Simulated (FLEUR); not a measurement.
# GdIn: which magnetic order is lowest, part 3 of 3

Wanted: the moments of GdIn and the energy of each order that was tried.

FLEUR MaX-R8.1; PBE with U = 6.7 eV, J = 0.7 eV on Gd f; all-electron FLAPW, Dirac cores, scalar-relativistic bands.

So far, largest spin moment in the muffin-tin sphere (μB): step 2 (start 1: ferro +) 7.21; step 3 (order 2, typed as antiferro q=(1/2,1/2,1/2) +-) 7.18; step 4 (order 3, typed as antiferro q=(0,1/2,1/2) +-) 7.23.

**5. Another try**

Level of this step: DFT, all-electron FLAPW, input refused (FLEUR).

An input with a fault is tried, to see how the program answers.

Input file inp.xml:

```
<?xml version="1.0" encoding="UTF-8" standalone="no"?>
<fleurInput fleurInputVersion="0.39">
   <comment>
      GdIn
   </comment>
   <calculationSetup>
      <cutoffs Kmax="3.6" Gmax="10.8" GmaxXC="10.8" numbands="0"/>
      <scfLoop itmax="75" minDistance="0.0001" maxIterBroyd="15" imix="Anderson" alpha="small" precondParam="0.0" spinf="2.0" sdNocoIR="T"/>
      <coreElectrons ctail="T" frcor="F" kcrel="0" coretail_lmax="0"/>
      <xcFunctional name="pbe" relativisticCorrections="F"/>
      <magnetism jspins="2"/>
      <soc l_soc="F" theta="0.0" phi="0.0" spav="F"/>
      <expertModes spex="0" secvar="F"/>
      <geometryOptimization l_f="F" forcealpha="1.0" forcemix="BFGS" epsdisp="0.00001" epsforce="0.00001"/>
      <ldaU l_linMix="F" mixParam="0.05" spinf="1.0"/>
   </calculationSetup>
   <cell>
      <bzIntegration valenceElectrons="31.0" mode="hist" fermiSmearingEnergy="0.00183747">
         <kPointListSelection listName="default-1"/>
         <xi:include xmlns:xi="http://www.w3.org/2001/XInclude" href="kpts.xml"> </xi:include>
      </bzIntegration>
      <xi:include xmlns:xi="http://www.w3.org/2001/XInclude" href="sym.xml"> </xi:include>
      <bulkLattice scale="1.0">
         <bravaisMatrix>
            <row-1>    7.2376510572179997     0.0000000000000000     0.0000000000000000</row-1>
            <row-2>    0.0000000000000000     7.2376510572179997     0.0000000000000000</row-2>
            <row-3>    0.0000000000000000     0.0000000000000000     7.2376510572179997</row-3>
         </bravaisMatrix>
      </bulkLattice>
   </cell>
   <atomSpecies>
      <species name="Gadolinium7.000" element="Gd" atomicNumber="64">
         <mtSphere radius="2.8" gridPoints="925" logIncrement="0.014"/>
         <atomicCutoffs lmax="10" lnonsphr="8"/>
         <electronConfig flipSpins="F">
            <coreConfig>(1s1/2) (2s1/2) (2p1/2) (2p3/2) (3s1/2) (3p1/2) (3p3/2) (4s1/2) (3d3/2) (3d5/2) (4p1/2) (4p3/2) (4d3/2) (4d5/2)</coreConfig>
            <valenceConfig>(5s1/2) (5p1/2) (5p3/2) (6s1/2) (4f5/2) (4f7/2) (5d3/2) (5d5/2)</valenceConfig>
            <stateOccupation state="(4f5/2)" spinUp="2.5" spinDown="0.5"/>
            <stateOccupation state="(4f7/2)" spinUp="4.0" spinDown="0.0"/>
            <stateOccupation state="(5d3/2)" spinUp="0.4" spinDown="0.0"/>
            <stateOccupation state="(5d5/2)" spinUp="0.6" spinDown="0.0"/>
         </electronConfig>
         <energyParameters s="6" p="6" d="5" f="4"/>
         <ldaU l="3" U="6.7" J="0.7" l_amf="F"/>
         <lo type="SCLO" l="0" n="5" eDeriv="0"/>
         <lo type="SCLO" l="1" n="5" eDeriv="0"/>
      </species>
      <species name="Indium (In)" element="In" atomicNumber="49">
         <mtSphere radius="2.8" gridPoints="925" logIncrement="0.014"/>
         <atomicCutoffs lmax="10" lnonsphr="8"/>
         <electronConfig flipSpins="F">
            <coreConfig>(1s1/2) (2s1/2) (2p1/2) (2p3/2) (3s1/2) (3p1/2) (3p3/2) (4s1/2) (3d3/2) (3d5/2) (4p1/2) (4p3/2)</coreConfig>
            <valenceConfig>(5s1/2) (4d3/2) (4d5/2) (5p1/2) (5p3/2)</valenceConfig>
            <stateOccupation state="(5p1/2)" spinUp="0.166667" spinDown="0.166667"/>
            <stateOccupation state="(5p3/2)" spinUp="0.333333" spinDown="0.333333"/>
         </electronConfig>
         <energyParameters s="5" p="5" d="5" f="4"/>
         <lo type="SCLO" l="2" n="4" eDeriv="0"/>
      </species>
   </atomSpecies>
   <atomGroups>
      <atomGroup species="Gadolinium7.000">
         <relPos label="                   1">.0000000000 .0000000000 .0000000000</relPos>
         <force calculate="T" relaxXYZ="TTT"/>
      </atomGroup>
      <atomGroup species="Indium (In)">
         <relPos label="                   2">1.000/2.000 1.000/2.000 1.000/2.000</relPos>
         <force calculate="T" relaxXYZ="TTT"/>
      </atomGroup>
   </atomGroups>
   <output dos="F" band="F" slice="F">
      <bandDOS minEnergy="-.5*Htr" maxEnergy="0.5*Htr" sigma="0.015" storeEVData="T"/>
      <plotting iplot="0" polar="F">
         <plot TwoD="T" vec1="  1.0  0.0  0.0" vec2="  0.0  1.0  0.0" vec3="  0.0  0.0  1.0" zero="  0.0  0.0  0.0" file="plot"/>
      </plotting>
      <moessbauerParams electricFieldGradient="F" isomerShift="F" coreHyperfine="F" valenceHyperfine="F"/>
   </output>
</fleurInput>
```

Input file crystal.txt:

```
GdIn
&input film=F cartesian=F /
3.83000000000  0.00000000000  0.00000000000
0.00000000000  3.83000000000  0.00000000000
0.00000000000  0.00000000000  3.83000000000
1.8897261246
1.0 1.0 1.0

2
64 0.00000000000  0.00000000000  0.00000000000 : 7.000
49 0.50000000000  0.50000000000  0.50000000000

&kpt div1=6 div2=6 div3=6 gamma=T /
```

Run with:

```sh
OMP_NUM_THREADS=1 inpgen -f crystal.txt > inpgen.log  # inp.xml is then edited as shown
OMP_NUM_THREADS=1 mpirun -n 4 fleur_MPI > fleur.log
```

The program printed:

```text
Welcome to FLEUR        (www.flapw.de)
      MaX-Release 8.1          (www.max-centre.eu)
 Unknown character string found: small
 Defined variables:
Pi = 3.1415926536
Deg = .0174532925
Ang = 1.8897261248
nm = 18.8972612477
pm = .0188972612
Bohr = 1.0000000000
Htr = 1.0000000000
eV = .0367493222
Ry = .5000000000
up = 999.0000000000
down = -999.0000000000
**************FLEUR-Error*****************
Error message: Error in expression:Unknown character string found: small
Error occurred in subroutine: calculator
Error from PE:0/4
*****************************************

Memory (rank 0): 0.030 GB (peak 0.027 GB)
```

Wall time 2.7 s (4 MPI ranks of Intel Xeon Platinum 8259CL at 2.50GHz (Skylake/Cascade Lake), shared host); peak memory 0.12 GiB.

The program refused the input before any cycle.

The program's message: “Error in expression:Unknown character string found: small”

The fault in the input: a word for a number.

The field takes a number or an expression of known constants, and this word is neither.

**6. Energies of the orders**

Free energies are divided by the number of seeded atoms, so that cells of unlike size compare. Wavevectors q in the names are fractions of the primitive cell's reciprocal vectors.

Orders:

```
                       start        final state  typed order kept  energy over the lowest (meV a seeded atom)  largest sphere moment (μB)  net moment (μB a primitive cell)  mesh matched  CPU time (s)
                     ferro +      ferromagnetic               yes                                       9.717                       7.213                             7.351           yes         84.28
antiferro q=(1/2,1/2,1/2) +-  antiferromagnetic               yes                                       9.459                       7.177                                 0           yes         231.2
  antiferro q=(0,1/2,1/2) +-  antiferromagnetic               yes                                           0                       7.227                                 0           yes         335.7
```

**7. Spin–orbit coupling, moments along [001]**

Spin–orbit coupling ties the spins to the lattice and lets orbital moments form.

A new self-consistent run of the start antiferro q=(0,1/2,1/2) +-, with the moments along z. Here n_mmp_mat seeds f states of whole m by Hund's three rules.

Input file inp.xml:

```
<?xml version="1.0" encoding="UTF-8" standalone="no"?>
<fleurInput fleurInputVersion="0.39">
   <comment>
      GdIn
   </comment>
   <calculationSetup>
      <cutoffs Kmax="3.6" Gmax="10.8" GmaxXC="10.8" numbands="142"/>
      <scfLoop itmax="130" minDistance="0.0001" maxIterBroyd="15" imix="Anderson" alpha="0.05" precondParam="0.0" spinf="2.0" sdNocoIR="T"/>
      <coreElectrons ctail="T" frcor="F" kcrel="0" coretail_lmax="0"/>
      <xcFunctional name="pbe" relativisticCorrections="F"/>
      <magnetism jspins="2"/>
      <soc l_soc="T" theta="0.0" phi="0.0" spav="F"/>
      <expertModes spex="0" secvar="F"/>
      <geometryOptimization l_f="F" forcealpha="1.0" forcemix="BFGS" epsdisp="0.00001" epsforce="0.00001"/>
      <ldaU l_linMix="F" mixParam="0.05" spinf="1.0"/>
   </calculationSetup>
   <cell>
      <bzIntegration valenceElectrons="62.0" mode="hist" fermiSmearingEnergy="0.00183747">
         <kPointListSelection listName="default-1"/>
         <xi:include xmlns:xi="http://www.w3.org/2001/XInclude" href="kpts.xml"> </xi:include>
      </bzIntegration>
      <xi:include xmlns:xi="http://www.w3.org/2001/XInclude" href="sym.xml"> </xi:include>
      <bulkLattice scale="1.0">
         <bravaisMatrix>
            <row-1>    7.2376510572179997     0.0000000000000000     0.0000000000000000</row-1>
            <row-2>    0.0000000000000000    14.4753021144359995     0.0000000000000000</row-2>
            <row-3>    0.0000000000000000     7.2376510572179997     7.2376510572179997</row-3>
         </bravaisMatrix>
      </bulkLattice>
   </cell>
   <atomSpecies>
      <species name="Gadolinium7.000" element="Gd" atomicNumber="64">
         <mtSphere radius="2.8" gridPoints="925" logIncrement="0.014"/>
         <atomicCutoffs lmax="10" lnonsphr="8"/>
         <electronConfig flipSpins="F">
            <coreConfig>(1s1/2) (2s1/2) (2p1/2) (2p3/2) (3s1/2) (3p1/2) (3p3/2) (4s1/2) (3d3/2) (3d5/2) (4p1/2) (4p3/2) (4d3/2) (4d5/2)</coreConfig>
            <valenceConfig>(5s1/2) (5p1/2) (5p3/2) (6s1/2) (4f5/2) (4f7/2) (5d3/2) (5d5/2)</valenceConfig>
            <stateOccupation state="(4f5/2)" spinUp="2.5" spinDown="0.5"/>
            <stateOccupation state="(4f7/2)" spinUp="4.0" spinDown="0.0"/>
            <stateOccupation state="(5d3/2)" spinUp="0.4" spinDown="0.0"/>
            <stateOccupation state="(5d5/2)" spinUp="0.6" spinDown="0.0"/>
         </electronConfig>
         <energyParameters s="6" p="6" d="5" f="4"/>
         <ldaU l="3" U="6.7" J="0.7" l_amf="F"/>
         <lo type="SCLO" l="0" n="5" eDeriv="0"/>
         <lo type="SCLO" l="1" n="5" eDeriv="0"/>
      </species>
      <species name="Gadolinium-7.000" element="Gd" atomicNumber="64">
         <mtSphere radius="2.8" gridPoints="925" logIncrement="0.014"/>
         <atomicCutoffs lmax="10" lnonsphr="8"/>
         <electronConfig flipSpins="F">
            <coreConfig>(1s1/2) (2s1/2) (2p1/2) (2p3/2) (3s1/2) (3p1/2) (3p3/2) (4s1/2) (3d3/2) (3d5/2) (4p1/2) (4p3/2) (4d3/2) (4d5/2)</coreConfig>
            <valenceConfig>(5s1/2) (5p1/2) (5p3/2) (6s1/2) (4f5/2) (4f7/2) (5d3/2) (5d5/2)</valenceConfig>
            <stateOccupation state="(4f5/2)" spinUp="0.5" spinDown="2.5"/>
            <stateOccupation state="(4f7/2)" spinUp="0.0" spinDown="4.0"/>
            <stateOccupation state="(5d3/2)" spinUp="0.0" spinDown="0.4"/>
            <stateOccupation state="(5d5/2)" spinUp="0.0" spinDown="0.6"/>
         </electronConfig>
         <energyParameters s="6" p="6" d="5" f="4"/>
         <ldaU l="3" U="6.7" J="0.7" l_amf="F"/>
         <lo type="SCLO" l="0" n="5" eDeriv="0"/>
         <lo type="SCLO" l="1" n="5" eDeriv="0"/>
      </species>
      <species name="Indium (In)" element="In" atomicNumber="49">
         <mtSphere radius="2.8" gridPoints="925" logIncrement="0.014"/>
         <atomicCutoffs lmax="10" lnonsphr="8"/>
         <electronConfig flipSpins="F">
            <coreConfig>(1s1/2) (2s1/2) (2p1/2) (2p3/2) (3s1/2) (3p1/2) (3p3/2) (4s1/2) (3d3/2) (3d5/2) (4p1/2) (4p3/2)</coreConfig>
            <valenceConfig>(5s1/2) (4d3/2) (4d5/2) (5p1/2) (5p3/2)</valenceConfig>
            <stateOccupation state="(5p1/2)" spinUp="0.166667" spinDown="0.166667"/>
            <stateOccupation state="(5p3/2)" spinUp="0.333333" spinDown="0.333333"/>
         </electronConfig>
         <energyParameters s="5" p="5" d="5" f="4"/>
         <lo type="SCLO" l="2" n="4" eDeriv="0"/>
      </species>
   </atomSpecies>
   <atomGroups>
      <atomGroup species="Gadolinium7.000">
         <relPos label="                   1">.0000000000 .0000000000 .0000000000</relPos>
         <force calculate="T" relaxXYZ="TTT"/>
      </atomGroup>
      <atomGroup species="Gadolinium-7.000">
         <relPos label="                   2">.0000000000 1.000/2.000 .0000000000</relPos>
         <force calculate="T" relaxXYZ="TTT"/>
      </atomGroup>
      <atomGroup species="Indium (In)">
         <relPos label="                   3">1.000/2.000 .0000000000 1.000/2.000</relPos>
         <relPos label="                   4">1.000/2.000 1.000/2.000 1.000/2.000</relPos>
         <force calculate="T" relaxXYZ="TTT"/>
      </atomGroup>
   </atomGroups>
   <output dos="F" band="F" slice="F">
      <bandDOS minEnergy="-.5*Htr" maxEnergy="0.5*Htr" sigma="0.015" storeEVData="T"/>
      <plotting iplot="0" polar="F">
         <plot TwoD="T" vec1="  1.0  0.0  0.0" vec2="  0.0  1.0  0.0" vec3="  0.0  0.0  1.0" zero="  0.0  0.0  0.0" file="plot"/>
      </plotting>
      <moessbauerParams electricFieldGradient="F" isomerShift="F" coreHyperfine="F" valenceHyperfine="F"/>
   </output>
</fleurInput>
```

Input file crystal.txt:

```
GdIn
&input film=F cartesian=F /
3.83000000000  0.00000000000  0.00000000000
0.00000000000  7.66000000000  0.00000000000
0.00000000000  3.83000000000  3.83000000000
1.8897261246
1.0 1.0 1.0

4
64 0.00000000000  0.00000000000  0.00000000000 : 7.000
64 0.00000000000  0.50000000000  0.00000000000 : -7.000
49 0.50000000000  0.00000000000  0.50000000000
49 0.50000000000  0.50000000000  0.50000000000

&soc 0.0000000 0.0000000 /
&kpt div1=6 div2=3 div3=6 gamma=T /
```

The program printed:

```text
[banner, memory and clock lines left out]
Welcome to FLEUR        (www.flapw.de)
      MaX-Release 8.1          (www.max-centre.eu)

 ========== k-point set info ==========
 Selected k-point list: default-1
 k-point list type: mesh
 6 x 3 x 6
 Number of k points: 40

 [... set-up left out ...]
 Iteration:     1   Distance:      21.02724408 me/bohr^3
 Iteration:     2   Distance:      20.09139575 me/bohr^3
 Iteration:     3   Distance:       4.00746313 me/bohr^3
 Iteration:     4   Distance:       0.70106330 me/bohr^3
 Iteration:     5   Distance:       0.56088457 me/bohr^3
 Iteration:     6   Distance:       0.18443520 me/bohr^3
 Iteration:     7   Distance:       0.11787899 me/bohr^3
 Iteration:     8   Distance:       0.06256121 me/bohr^3
 Iteration:     9   Distance:       0.01927183 me/bohr^3
 Iteration:    10   Distance:       0.01731168 me/bohr^3
 Iteration:    11   Distance:       0.00878892 me/bohr^3
 Iteration:    12   Distance:       0.00278738 me/bohr^3
 Iteration:    13   Distance:       0.00135678 me/bohr^3
 Iteration:    14   Distance:       0.00106993 me/bohr^3
 Iteration:    15   Distance:       0.00023079 me/bohr^3
 Iteration:    16   Distance:       0.00022304 me/bohr^3
 Iteration:    17   Distance:       0.00013792 me/bohr^3
 Iteration:    18   Distance:       0.00007765 me/bohr^3

 ********************************************************************
 Run finished successfully
 Stop message:
   all done
 ********************************************************************

--- out.xml (last complete iteration) ---
<iteration numberForCurrentRun="   18" overallNumber="   18">
         [... left out ...]
         <bandgap value="0.0006118055" units="eV"/>
         <sumValenceSingleParticleEnergies value="-14.1714919290" units="Htr"/>
         <FermiEnergy value="0.2936454384" units="Htr"/>
         [... left out ...]
         <magneticMomentsInMTSpheres units="muBohr">
            <globalMagMoment atomType="1" vec="0.00000   0.00000   7.21922"/>
            <globalMagMoment atomType="2" vec="0.00000   0.00000  -7.21922"/>
            <globalMagMoment atomType="3" vec="0.00000   0.00000   0.00000"/>
         </magneticMomentsInMTSpheres>
         <orbitalMomentsInMTSpheres units="muBohr">
            <globalMagMoment atomType="1" vec="0.00000   0.00000  -0.03137"/>
            <globalMagMoment atomType="2" vec="0.00000   0.00000   0.03137"/>
            <globalMagMoment atomType="3" vec="0.00000   0.00000   0.00000"/>
         </orbitalMomentsInMTSpheres>
         [... left out ...]
         <totalEnergy value="   -34327.8133065823" units="Htr">
            <sumOfEigenvalues value="   -20969.8439001258">
               <coreElectrons value="-20955.6724081968"/>
               <valenceElectrons value="-14.1714919290"/>
            </sumOfEigenvalues>
         [... left out ...]
            <freeEnergy value="-34327.8139302132"/>
            <extrapolationTo0K value="-34327.8136183978"/>
         </totalEnergy>
         [... left out ...]
         <ldaUDensityMatrixConvergence>
            <distance spin="1" distance="0.000000"/>
            <distance spin="2" distance="0.000000"/>
         </ldaUDensityMatrixConvergence>
         <densityConvergence units="me/bohr^3">
            <chargeDensity spin="1" distance="0.0000442477"/>
            <chargeDensity spin="2" distance="0.0000453135"/>
            <overallChargeDensity distance="0.0000446342"/>
            <spinDensity distance="0.0000776539"/>
         </densityConvergence>
      </iteration>
```

It took 4.9 min on 4 MPI ranks; peak memory 0.76 GiB.

Spin moment in the muffin-tin sphere by atom:

```csv
atom,spin moment in the muffin-tin sphere (μB)
Gd1,7.22
Gd2,-7.22
In3,0.00
In4,0.00
```

Read from the output:

```
free energy                                                       : -934107.4038 eV
program's band gap on this mesh (in a metal only a level spacing) : 6.12e-4 eV
magnetization                                                     : 0 μB
final state                                                       : antiferromagnetic
orbital moment along the spin                                     : -0.03137 μB
```

Orbital moment in the sphere, along the spin axis by atom:

```
atom  orbital moment in the sphere, along the spin axis (μB)
 Gd1                                                 -0.0314
 Gd2                                                  0.0314
 In3                                                  0.0000
 In4                                                  0.0000
```

**8. Summary of results**

```yaml
lowest_state_found: antiferromagnetic (typed antiferro q=(0,1/2,1/2) +-)
largest_site_spin_moment: 7.23 μB
next_finished_state: antiferromagnetic, 9.46 meV a seeded atom higher
orbital_moment_on_the_atom_of_largest_spin_along_its_spin_spin_orbit_run: -0.0314 μB
spin_plus_orbital_moment: Gd 7.19 μB
```

In words: The lowest state found is antiferromagnetic, reached from the start antiferro q=(0,1/2,1/2) +-, with moments up to 7.23 μB. The next finished state costs 9.5 meV a seeded atom. The shell is near half filling, where Hund's rules give no orbital moment. Only 3 starts were tried; other patterns of signs, canted and longer-period orders were not. The f shell is half filled, so the spin-only picture is fair.

[Logs and program files are shortened in this print: banners, set-up blocks, solver, clock and traceback lines can be left out without a mark of their own.]

[Logs are printed without paths, hosts, clocks, repeated set-up lines and the standing remarks that a program may print on its own settings, such as how far it seeks lower states.]

[Hosts, paths, dates, database ids (printed as entryN), source tags and the programs' standing remarks are cut or masked in the printed files.]

[Where a cell is said to come from a database of computed structures, the database is the Materials Project.]
